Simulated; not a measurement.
## KMgH3 (Pm-3m): a band-gap study from LDA to G0W0 at the band limit

The study climbs from cheap functionals to G0W0 on KMgH3 (Pm-3m) and then asks what each convergence step is worth.

Program: an electronic-structure code. Level of theory: density functionals, hybrids, G0W0, plane waves, PAW. Results are calculated unless marked as measured.

Most raw output is cut from this account.

In doubt: masses and optical values from hybrid runs of this build are listed as unsure (step 10), which bears on the screening that GW takes from such a start.

## 1. Set-up

The structure is cubic, space group Pm-3m (No. 221). The conventional cell has a = 4.025 Å, b = 4.025 Å, c = 4.025 Å, α = 90.00°, β = 90.00°, γ = 90.00°. K has 12 H at 2.85 Å nearest. Mg has 6 H at 2.01 Å nearest. H has 2 Mg at 2.01 Å and 8 H at 2.85 Å and 4 K at 2.85 Å nearest. Farther neighbours are not listed.

The cell and positions come from the Crystallography Open Database and are kept as given unless a step says otherwise. The default PAW set here is soft_2. Its files were made with PBE.

## 2. LDA bands

The cheap functional maps the bands first; the places of the edges decide which points the dearer methods must see.

This step: DFT, LDA, plane waves, PAW.

Input file input.yaml:

```yaml
crystal:
  lattice:
    - [4.025, 0.0, 0.0]
    - [0.0, 4.025, 0.0]
    - [0.0, 0.0, 4.025]
  atoms:
    - { symbol: K, position: [0.0, 0.0, 0.0] }
    - { symbol: Mg, position: [0.5, 0.5, 0.5] }
    - { symbol: H, position: [0.0, 0.5, 0.5] }
    - { symbol: H, position: [0.5, 0.0, 0.5] }
    - { symbol: H, position: [0.5, 0.5, 0.0] }
kpoints:
  mp_grid: { grid: [6, 6, 6] }
  band_path:
    path:
      - [[0.0, 0.0, 0.0], [0.0, 0.5, 0.0], [0.5, 0.5, 0.0], [0.0, 0.0, 0.0], [0.5, 0.5, 0.5], [0.0, 0.5, 0.0]]
      - [[0.5, 0.5, 0.5], [0.5, 0.5, 0.0]]
    npoints: 10
hamiltonian:
  xc: lda
scf:
  occupations: { method: fermi_dirac, width: 0.02 }
  n_extra_bands: 5
output:
  eigenvalues: true
  forces: true
  stress: true
  write_density: true
  write_potential: true
  elf: true
  volumetric_format: npy
```

The run is started by

```console
$ dft run input.yaml --threads 3 --pin off --max-ram 92160MiB --backend cuda --events-out ev --progress --plain --runs-dir out --devices 1 --max-vram 13GiB
```

It took 7.5 s on 1 × NVIDIA H100 80GB HBM3 (shared by 6 runs) with 3 threads of AMD EPYC 7R13 (Zen 3), shared host; peak memory 0.88 GiB.

Numbers from this step:

```
pressure             : -2.945 GPa
filled bands         : 11
gap                  : 2.057 eV
valence top at       : X
conduction bottom at : R
least direct gap     : 4.217 eV
```

The gap is indirect, with the least direct gap 2.16 eV higher.

The electronic bands at the labelled points (eV, zero at the top of the highest nominally filled band):

| point | band 8 | band 9 | band 10 | band 11 | band 12 | band 13 | band 14 | band 15 |
| --- | --- | --- | --- | --- | --- | --- | --- | --- |
| Γ | -12.43 | -5.63 | -0.49 | -0.49 | 5.49 | 5.49 | 5.49 | 7.84 |
| halfway | -12.42 | -5.04 | -1.43 | -0.27 | 5.28 | 5.28 | 5.95 | 6.54 |
| X | -12.41 | -3.93 | -2.87 | 0.00 | 5.06 | 5.06 | 5.54 | 7.32 |
| halfway | -12.40 | -3.62 | -2.47 | -0.92 | 4.49 | 5.54 | 5.57 | 7.13 |
| M | -12.39 | -3.02 | -1.99 | -1.99 | 3.27 | 6.01 | 6.59 | 6.59 |
| halfway | -12.41 | -4.54 | -1.39 | -0.97 | 4.70 | 5.46 | 5.61 | 7.43 |
| Γ | -12.43 | -5.63 | -0.49 | -0.49 | 5.49 | 5.49 | 5.49 | 7.84 |
| halfway | -12.51 | -4.10 | -1.36 | -1.36 | 3.43 | 5.97 | 5.97 | 7.16 |
| R | -12.57 | -2.16 | -2.16 | -2.16 | 2.06 | 5.36 | 5.36 | 5.36 |
| halfway | -12.49 | -3.29 | -2.28 | -1.33 | 3.94 | 4.82 | 5.30 | 6.78 |
| X | -12.41 | -3.93 | -2.87 | 0.00 | 5.06 | 5.06 | 5.54 | 7.32 |
| jump to R | -12.57 | -2.16 | -2.16 | -2.16 | 2.06 | 5.36 | 5.36 | 5.36 |
| halfway | -12.48 | -2.65 | -2.07 | -2.07 | 3.51 | 4.12 | 5.82 | 5.82 |
| M | -12.39 | -3.02 | -1.99 | -1.99 | 3.27 | 6.01 | 6.59 | 6.59 |

ELF in the ac plane at fractional y = 0.500, with atoms of Mg and H within 0.2 Å of it. It is the smooth field of the valence electrons, not physical close to the nuclei.

Values in units of 1e-1, 14 rows by 14 columns, each cell a mean:
```
 0.2  0.3  1.2  4.6  9.3  9.9 10.0 10.0 10.0  9.9  7.9  3.3  0.6  0.2
 0.6  0.6  0.9  2.8  7.7  9.6 10.0 10.0  9.9  9.3  5.8  2.1  0.7  0.6
 3.9  3.0  1.7  1.6  3.6  5.8  6.7  6.7  6.6  5.4  2.5  1.5  2.1  3.3
 8.5  7.5  4.4  2.1  1.3  1.2  1.2  1.2  1.2  1.2  1.5  2.5  5.8  7.9
 9.9  9.8  8.4  4.0  0.5  1.0  2.7  3.1  2.1  0.7  1.2  5.4  9.3  9.9
10.0 10.0  9.4  4.7  0.7  2.8  4.0  3.8  3.9  2.1  1.2  6.6  9.9 10.0
10.0 10.0  9.6  4.8  1.1  3.7  3.1  2.3  3.8  3.1  1.2  6.7 10.0 10.0
10.0 10.0  9.5  4.8  0.9  3.4  3.7  3.1  4.0  2.7  1.2  6.7 10.0 10.0
10.0  9.9  8.7  4.3  0.5  1.4  3.4  3.7  2.8  1.0  1.2  5.8  9.6  9.9
 9.6  9.0  6.2  2.8  0.8  0.5  0.9  1.1  0.7  0.5  1.3  3.6  7.7  9.3
 5.3  4.1  2.1  1.6  2.8  4.3  4.8  4.8  4.7  4.0  2.1  1.6  2.8  4.6
 1.3  1.1  1.0  2.1  6.2  8.7  9.5  9.6  9.4  8.4  4.4  1.7  0.9  1.2
 0.2  0.3  1.1  4.1  9.0  9.9 10.0 10.0 10.0  9.8  7.5  3.0  0.6  0.3
 0.1  0.2  1.3  5.3  9.6 10.0 10.0 10.0 10.0  9.9  8.5  3.9  0.6  0.2
```
Columns run along a (4.0 Å), rows up along c (4.0 Å). Atoms in or near the plane, at fractional coordinates: Mg at (0.50, 0.50), H at (0.00, 0.50), H at (0.50, 0.00).

Electrostatic potential energy in the ac plane at fractional y = 0.500, with atoms of Mg and H within 0.2 Å of it. With pseudopotentials it is smooth inside the atoms' cores, unlike the true potential.

Ten even steps from '0' (-58 eV) to '9' (7 eV), each cell a mean:
```
99999965899999
99999998999999
99999999999999
99999888899999
99998754679999
78998510268998
26997300048985
47997400158996
99998743578999
99999877889999
99999999999999
99999999999999
99999976899999
99999942799999
```
Columns run along a (4.0 Å; values clipped at the 3rd and 97th percentile), rows up along c (4.0 Å). Atoms in or near the plane, at fractional coordinates: Mg at (0.50, 0.50), H at (0.00, 0.50), H at (0.50, 0.00).

## 3. r2SCAN

The meta-GGA depends on the orbitals through the kinetic-energy density, which usually opens the gap somewhat.

This step: DFT, r2SCAN, plane waves, PAW.

Input file input.yaml:

```yaml
crystal:
  lattice:
    - [4.025, 0.0, 0.0]
    - [0.0, 4.025, 0.0]
    - [0.0, 0.0, 4.025]
  atoms:
    - { symbol: K, position: [0.0, 0.0, 0.0] }
    - { symbol: Mg, position: [0.5, 0.5, 0.5] }
    - { symbol: H, position: [0.0, 0.5, 0.5] }
    - { symbol: H, position: [0.5, 0.0, 0.5] }
    - { symbol: H, position: [0.5, 0.5, 0.0] }
kpoints:
  mp_grid: { grid: [6, 6, 6] }
  band_path:
    path: [[0.0, 0.0, 0.0], [0.0, 0.5, 0.0], [0.5, 0.5, 0.0], [0.5, 0.5, 0.5]]
    npoints: 1
hamiltonian:
  xc: r2scan
scf:
  occupations: { method: fixed }
  n_extra_bands: 5
output:
  eigenvalues: true
  forces: true
  stress: true
```

It took 6.5 s on 1 × NVIDIA H100 80GB HBM3 (shared by 6 runs) with 3 threads; peak memory 0.94 GiB; 3.6 s of CPU time.

This step gave:

```yaml
pressure: -0.8905 GPa
gap: 3.110 eV
valence_top_at: X
conduction_bottom_at: R
least_direct_gap: 5.168 eV
```

The gap stands +1.05 eV against LDA.

## 4. HSE06

HSE06 mixes in a quarter of exact exchange at short range. Exchange couples all pairs of k points, which makes a full band path dear, so levels are read on the mesh and at chosen points.

This step: DFT, HSE06, plane waves, PAW.

input.yaml: that of step 3 with these lines changed.

```diff
@@ -12,3 +12,3 @@
 kpoints:
-  mp_grid: { grid: [6, 6, 6] }
+  mp_grid: { grid: [4, 4, 4] }
   band_path:
@@ -17,3 +17,3 @@
 hamiltonian:
-  xc: r2scan
+  xc: hse06
 scf:
@@ -23,3 +23 @@
   eigenvalues: true
-  forces: true
-  stress: true
```

Run time: 12 s. Hardware: 1 × NVIDIA H100 80GB HBM3 (shared by 6 runs) with 3 threads; peak memory 1 GiB.

Numbers from this step:

| Property | Result |
| --- | --- |
| gap | 3.467 eV |
| valence top at | X |
| conduction bottom at | R |
| least direct gap | 5.715 eV |

The gap stands +1.41 eV against LDA.

## 5. PBE0

PBE0 differs from HSE06 by long-range exchange, so the pair shows what that tail is worth.

This step: DFT, PBE0, plane waves, PAW.

input.yaml: that of step 4 with these lines changed.

```diff
@@ -17,3 +17,3 @@
 hamiltonian:
-  xc: hse06
+  xc: pbe0
 scf:
```

Elapsed: 19 s, on 1 × NVIDIA H100 80GB HBM3 (shared by 6 runs) with 3 threads; peak memory 1 GiB; 9.7 s of CPU time.

Numbers from this step:

```
gap                  : 4.188 eV
valence top at       : X
conduction bottom at : R
least direct gap     : 6.468 eV
```

The gap stands +2.13 eV against LDA.

## 6. Dielectric tensor

The response to a uniform field gives ε∞, a yardstick for the screening that GW builds on its mesh.

This step: dielectric response by perturbation theory, LDA, plane waves, PAW.

input.yaml: that of step 5 with these lines changed.

```diff
@@ -12,12 +12,7 @@
 kpoints:
-  mp_grid: { grid: [4, 4, 4] }
-  band_path:
-    path: [[0.0, 0.0, 0.0], [0.0, 0.5, 0.0], [0.5, 0.5, 0.0], [0.5, 0.5, 0.5]]
-    npoints: 1
+  mp_grid: { grid: [6, 6, 6] }
 hamiltonian:
-  xc: pbe0
+  xc: lda
 scf:
   occupations: { method: fixed }
-  n_extra_bands: 5
-output:
-  eigenvalues: true
+dielectric: {}
```

It took 16 s on 1 × NVIDIA H100 80GB HBM3 (shared by 6 runs) with 3 threads; peak memory 1.1 GiB.

This step gave:

| Item | Value |
| --- | --- |
| stated error of ε∞ | 0.0085 |

One over ε∞ averages 0.26, near the quarter of exact exchange in PBE0.

High-frequency dielectric tensor:

```
3.79 0.00 0.00
0.00 3.79 0.00
0.00 0.00 3.79
```

## 7. G0W0, 4×4×4 mesh, 68 empty bands, screening to 60 eV

G0W0 replaces the xc potential by the self-energy, built once from these orbitals. Only a window of levels is corrected, while the sums run over the empty bands that the input names.

This step: G0W0 on LDA, plane waves, PAW.

input.yaml, the sections that differ from step 6:

```yaml
kpoints:
  mp_grid: { grid: [4, 4, 4] }
gw:
  n_empty_bands: 68
  ecut_chi: 60
  qp_bands: [v2, c2]
  qp_kpoints: band_edges
  screening: { model: contour_deformation }
# crystal, hamiltonian, scf: as in step 6
# dielectric: removed
```

Elapsed: 4.1 s, on 1 × NVIDIA H100 80GB HBM3 (shared by 6 runs) with 3 threads; peak memory 0.99 GiB; 5.6 s of CPU time.

This step gave:

```yaml
bands_summed: 79
rpa_eps_infinity_on_this_mesh_eigenvalues: 3.563, 3.563, 3.563
plane_waves_in_the_screening_matrix: 81
g0w0_gap_on_the_mesh: 4.143 eV
k_of_the_valence_top: 0, 0, -0.5
k_of_the_conduction_bottom: -0.5, -0.5, -0.5
starting_gap_on_the_mesh: 2.057 eV
least_direct_g0w0_gap_on_the_computed_points: 6.366 eV
```

The gap on the mesh goes from 2.06 eV to 4.14 eV, a correction of +2.09 eV. Between the two edge states, bare exchange in place of the xc potential would open the gap by 7.62 eV, and correlation takes back 5.54 eV.

## 8. G0W0, 4×4×4 mesh, 194 empty bands, screening to 120 eV

Another rung: the empty bands reach about as high as the screening cutoff, so the two stay in balance.

input.yaml: that of step 7 with these lines changed.

```diff
@@ -18,4 +18,4 @@
 gw:
-  n_empty_bands: 68
-  ecut_chi: 60
+  n_empty_bands: 194
+  ecut_chi: 120
   qp_bands: [v2, c2]
```

Run time: 6.9 s. Hardware: 1 × NVIDIA H100 80GB HBM3 (shared by 6 runs) with 3 threads; peak memory 1.1 GiB; 8.5 s of CPU time.

Numbers from this step:

- bands summed: 205
- RPA ε∞ on this mesh (eigenvalues): 3.566, 3.566, 3.566
- plane waves in the screening matrix: 179
- G0W0 gap on the mesh: 4.294 eV
- k of the valence top: 0, 0, -0.5
- k of the conduction bottom: -0.5, -0.5, -0.5
- starting gap on the mesh: 2.057 eV
- least direct G0W0 gap on the computed points: 6.423 eV

Against the run with 4×4×4 mesh, 68 empty bands, screening to 60 eV, the gap moves by +0.15 eV.

## 9. G0W0, 4×4×4 mesh, 418 empty bands, screening to 200 eV

input.yaml: that of step 8 with these lines changed.

```diff
@@ -18,4 +18,4 @@
 gw:
-  n_empty_bands: 194
-  ecut_chi: 120
+  n_empty_bands: 418
+  ecut_chi: 200.0
   qp_bands: [v2, c2]
```

It took 14 s on 1 × NVIDIA H100 80GB HBM3 (shared by 6 runs) with 3 threads; peak memory 1.4 GiB; 12 s of CPU time.

This step gave:

- bands summed: 429
- RPA ε∞ on this mesh (eigenvalues): 3.566, 3.566, 3.566
- plane waves in the screening matrix: 437
- q-points in the mesh: 64
- G0W0 gap on the mesh: 4.381 eV
- k of the valence top: 0, 0, -0.5
- k of the conduction bottom: -0.5, -0.5, -0.5
- starting gap on the mesh: 2.057 eV
- Z at the valence top: 0.7653
- Z at the conduction bottom: 0.8070
- least direct G0W0 gap on the computed points: 6.471 eV

Against the run with 4×4×4 mesh, 194 empty bands, screening to 120 eV, the gap moves by +0.09 eV.

Limits: finite bands, cutoff and mesh; coarse k mesh. v1 is the top filled band, c1 the lowest empty one. Levels before and after the correction, in eV, zero at the valence-band top of each column:

|  | conduction bottom | valence top |
| --- | --- | --- |
| Kohn-Sham | 2.06 | 0.00 |
| G0W0 | 4.38 | 0.00 |

|  | level | occupation | energy (eV) |
| --- | --- | --- | --- |
| Kohn-Sham | (0 0 -0.5) v2 | 2 | -2.875 |
| Kohn-Sham | (0 0 -0.5) v1 | 2 | 0.000 |
| Kohn-Sham | (0 0 -0.5) c1-c2 | 0 | 5.060 |
| Kohn-Sham | (-0.5 -0.5 -0.5) v2-v1 | 2 | -2.160 |
| Kohn-Sham | (-0.5 -0.5 -0.5) c1 | 0 | 2.057 |
| Kohn-Sham | (-0.5 -0.5 -0.5) c2 | 0 | 5.356 |
| G0W0 | (0 0 -0.5) v2 | 2 | -2.723 |
| G0W0 | (0 0 -0.5) v1 | 2 | 0.000 |
| G0W0 | (0 0 -0.5) c1-c2 | 0 | 7.637 |
| G0W0 | (-0.5 -0.5 -0.5) v2-v1 | 2 | -2.090 |
| G0W0 | (-0.5 -0.5 -0.5) c1 | 0 | 4.381 |
| G0W0 | (-0.5 -0.5 -0.5) c2 | 0 | 7.640 |

The parts of the quasiparticle energy at the two band edges (eV; QP = start + Σx + Σc − Vxc):

| run | edge | start | Σx | Σc | Vxc | Z | QP |
| --- | --- | --- | --- | --- | --- | --- | --- |
| 79 bands | valence top | 2.98 | -14.32 | 2.21 | -11.03 | 0.77 | 1.89 |
| 79 bands | conduction bottom | 5.03 | -5.89 | -3.33 | -10.23 | 0.81 | 6.04 |
| 205 bands | valence top | 2.98 | -14.32 | 1.91 | -11.03 | 0.77 | 1.60 |
| 205 bands | conduction bottom | 5.03 | -5.89 | -3.48 | -10.23 | 0.81 | 5.89 |
| 429 bands | valence top | 2.98 | -14.32 | 1.80 | -11.03 | 0.77 | 1.48 |
| 429 bands | conduction bottom | 5.03 | -5.89 | -3.50 | -10.23 | 0.81 | 5.86 |

## 10. G0W0@HSE06, 4×4×4 mesh, 194 empty bands, screening to 120 eV

One-shot GW remembers its start. Another functional's orbitals and levels show by how much. Bands and cutoff differ from the step before, so it is read against an earlier run that matches them.

This step: G0W0 on HSE06, plane waves, PAW.

input.yaml: that of step 9 with these lines changed.

```diff
@@ -14,3 +14,3 @@
 hamiltonian:
-  xc: lda
+  xc: hse06
 scf:
@@ -18,4 +18,4 @@
 gw:
-  n_empty_bands: 418
-  ecut_chi: 200.0
+  n_empty_bands: 194
+  ecut_chi: 120
   qp_bands: [v2, c2]
```

Wall time 13 s (1 × NVIDIA H100 80GB HBM3 (shared by 6 runs) with 3 threads); peak memory 1.2 GiB.

This step gave:

- bands summed: 205
- RPA ε∞ on this mesh (eigenvalues): 2.824, 2.824, 2.824
- plane waves in the screening matrix: 179
- G0W0 gap on the mesh: 5.113 eV
- k of the valence top: 0, 0, -0.5
- k of the conduction bottom: -0.5, -0.5, -0.5
- starting gap on the mesh: 3.467 eV
- least direct G0W0 gap on the computed points: 7.347 eV

Against the run with 4×4×4 mesh, 194 empty bands, screening to 120 eV on LDA, the gap moves by +0.82 eV, while the start moved by +1.41 eV.

(Continued in part 2 of 2.)

[Paths, hosts, dates, memory and timing lines, banners, echoed tables and standing remarks are left out of the program output.]

[Logs are printed without paths, hosts, clocks, repeated set-up lines and the standing remarks that a program may print on its own settings, such as how far it seeks lower states.]

[Runs of the session that timed out or met a known fault of the program may be left out.]

[Cells called generated may have been cut or substituted from an entry of the Crystallography Open Database or the Materials Project.]

[Hosts, paths, dates, database ids (printed as entryN), source tags and the programs' standing remarks are cut or masked in the printed files.]
